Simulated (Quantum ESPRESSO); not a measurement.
# Cu2O, cuprite: band edges under a change of volume

How fast do the gaps move when the cell is scaled evenly?

Calculated with Quantum ESPRESSO 7.5, PBEsol, GBRV 1.5 ultrasoft potentials, cutoff 680 eV, Fermi–Dirac smearing 0.02 eV, k-mesh 7×7×7, no spin polarisation, no spin-orbit coupling.

Reference cell, relaxed at zero pressure with PBEsol (Pn-3m): a = 4.2211 Å, b = 4.2211 Å, c = 4.2211 Å, α = 90.00°, β = 90.00°, γ = 90.00°.

```
atom       x       y       z
  Cu  0.2500  0.2500  0.2500
  Cu  0.2500  0.7500  0.7500
  Cu  0.7500  0.7500  0.2500
  Cu  0.7500  0.2500  0.7500
   O  0.0000  0.0000  0.0000
   O  0.5000  0.5000  0.5000
```

Levels are read on the k-mesh and along lines from Γ to X = (0, 0.5, 0), M = (0.5, 0.5, 0) and R = (0.5, 0.5, 0.5) in the reciprocal basis of this cell (the letters only name these points), and count from the highest filled level.

| ln(V/V0) | gap (eV) | direct gap at Γ (eV) |
| --- | --- | --- |
| −0.0619 | 0.760 | 0.760 |
| −0.0408 | 0.702 | 0.702 |
| −0.0202 | 0.648 | 0.648 |
| 0.0000 | 0.597 | 0.597 |
| 0.0198 | 0.549 | 0.549 |
| 0.0583 | 0.462 | 0.462 |

**Question.** Fit the direct gap at Γ and give it at ln(V/V0) = 0.0392, a row left out above.

A straight line through the 6 rows: the means are −0.007467 for ln(V/V0) and 0.6197 for the level, Σ(Δx)² = 0.009361 and ΣΔxΔy = −0.02321, so the slope is −0.02321/0.009361 = −2.4794 and the intercept 0.6197 − (−2.4794)(−0.007467) = 0.6012.

The slope is the volume deformation potential of this gap, −2.48 eV, as a mean over the range. The line gives 0.504 eV. The run itself gives 0.504 eV, so the estimate misses by 0.000 eV; the fitted rows themselves lie up to 0.005 eV off the law.

The gap is direct at Γ in every row. Semilocal functionals give gaps that are too small, and the error differs from valley to valley, so the order of close valleys can be wrong too.

Measured cost of this study's runs, whether or not they are used above (Quantum ESPRESSO's pw.x, PBEsol, Cu2O, 6 atoms, k-mesh 7×7×7, cutoff 680.3 eV), all on 8 MPI ranks of Arm Neoverse V1, shared host:

| run | runs | wall time |
| --- | --- | --- |
| cell relaxation | 1 | 37 s |
| relaxation of atoms, bands at fixed density and linear response | 7 | 4.2 to 5 min each |

[Logs are printed without paths, hosts, clocks, repeated set-up lines and the standing remarks that a program may print on its own settings, such as how far it seeks lower states.]
